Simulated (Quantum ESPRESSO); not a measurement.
```cif
data_mnpd
_symmetry_space_group_name_H-M 'P4/mmm'
_symmetry_Int_Tables_number 123
_cell_length_a 2.8770
_cell_length_b 2.8770
_cell_length_c 3.5850
_cell_angle_alpha 90.000
_cell_angle_beta 90.000
_cell_angle_gamma 90.000
_cell_volume 29.67
loop_
_atom_site_label
_atom_site_type_symbol
_atom_site_symmetry_multiplicity
_atom_site_Wyckoff_symbol
_atom_site_fract_x
_atom_site_fract_y
_atom_site_fract_z
_atom_site_occupancy
Mn1 Mn 1 a 0.00000 0.00000 0.00000 1
Pd1 Pd 1 d 0.50000 0.50000 0.50000 1
_calc_subject 'Fixed-spin-moment curve of MnPd'
_calc_method 'PBE; plane waves with GBRV 1.5 PBE potentials, no spin-orbit coupling (and 1 further level or step)'
_calc_program 'Quantum ESPRESSO 7.5'
_calc_settings_of_one_run 'GBRV 1.5 PBE, potential files Mn: mn_pbe_v1.5.uspp.F.UPF, Pd: pd_pbe_v1.4.uspp.F.UPF, cutoff 544.23 eV, 10×10×10 k-mesh, 24 bands, fermi-dirac occupations, smearing width 0.1 eV, collinear spin, SCF threshold 4.00e-9, starting moments 3.5 0 μB'
_calc_cost '10 runs, 16 min in all on 2 MPI ranks of Arm Neoverse N1, shared host (the runs of this entry)'
_calc_notes 'The run is spin-polarised, with a total moment of 4.34 μB a cell (absolute 4.45). The cell holds one seeded atom, so opposed orders, which may lie lower, cannot form in it.'
_calc_moment_of_the_free_run '4.35 μB a cell'
_calc_energy_at_zero_total_moment '1291 meV a cell over the lowest'
_calc_delta_e_delta_m2_from_the_lowest_point_to_5p13_and_to_3p67_mu_b '557 and 380 meV/μB²'
```

[Logs and program files are shortened in this print: banners, set-up blocks, solver, clock and traceback lines can be left out without a mark of their own.]

[Logs are printed without paths, hosts, clocks, repeated set-up lines and the standing remarks that a program may print on its own settings, such as how far it seeks lower states.]

[Hosts, paths, dates, database ids (printed as entryN), source tags and the programs' standing remarks are cut or masked in the printed files.]

[Where a cell is said to come from a database of computed structures, the database is the Materials Project.]
